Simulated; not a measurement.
```cif
data_li
_symmetry_space_group_name_H-M 'Im-3m'
_symmetry_Int_Tables_number 229
_cell_length_a 3.4343
_cell_length_b 3.4343
_cell_length_c 3.4343
_cell_angle_alpha 90.000
_cell_angle_beta 90.000
_cell_angle_gamma 90.000
_cell_volume 40.50
loop_
_atom_site_label
_atom_site_type_symbol
_atom_site_symmetry_multiplicity
_atom_site_Wyckoff_symbol
_atom_site_fract_x
_atom_site_fract_y
_atom_site_fract_z
_atom_site_occupancy
Li1 Li 2 a 0.00000 0.00000 0.00000 1
_calc_subject 'Li (Im-3m): electron–phonon coupling and resistivity'
_calc_method 'DFT PBE, scalar-relativistic, plane waves, PAW'
_calc_program 'unnamed code'
_calc_settings_of_one_run 'cutoff 420 eV, 16×16×16 k-mesh, Methfessel-Paxton occupations, smearing width 0.2 eV, 24×24×24 scattering mesh, 4×4×4 q-mesh'
_calc_cost '7 runs, 2 min in all on 4 threads of Intel Xeon 6975P-C (Granite Rapids), shared host (the runs of this entry)'
_calc_notes 'In doubt: the program doubts the meshes or the phonons of the coupling sums (in some of the runs), which bears on λ, Tc and transport values. The program’s warnings: vibrations at or below zero. Rows over the melting point describe no crystal. The imaginary mode of the coarsest meshes is gone at the same wavevector on the finer ones. In the run quoted no mode is imaginary at the wavevectors of the 4×4×4 mesh; another run of the session found or stopped at an imaginary mode. In the plain interpolation 0.13 % of the modes are imaginary. Only scattering by harmonic phonons counts; impurities, grain boundaries and thermal expansion are left out.'
_calc_run 'PBE, q 4×4×4, k 16×16×16, scattering 24×24×24'
_calc_coupling_constant_lambda '0.474'
_calc_log_mean_phonon_energy_omega_log '14.0 meV'
_calc_states_at_the_fermi_level '0.236 states/eV/spin/cell'
_calc_drude_plasma_energy '6.70 eV'
_calc_hall_coefficient_at_300_k '-14 × 10⁻¹¹ m³/C'
_calc_change_between_its_two_finest_scattering_meshes 'λ 13 %, resistivity at 300 K 3 %'
_calc_time_of_that_run '63 s'
```

[Logs are printed without paths, hosts, clocks, repeated set-up lines and the standing remarks that a program may print on its own settings, such as how far it seeks lower states.]

[Hosts, paths, dates, database ids (printed as entryN), source tags and the programs' standing remarks are cut or masked in the printed files.]
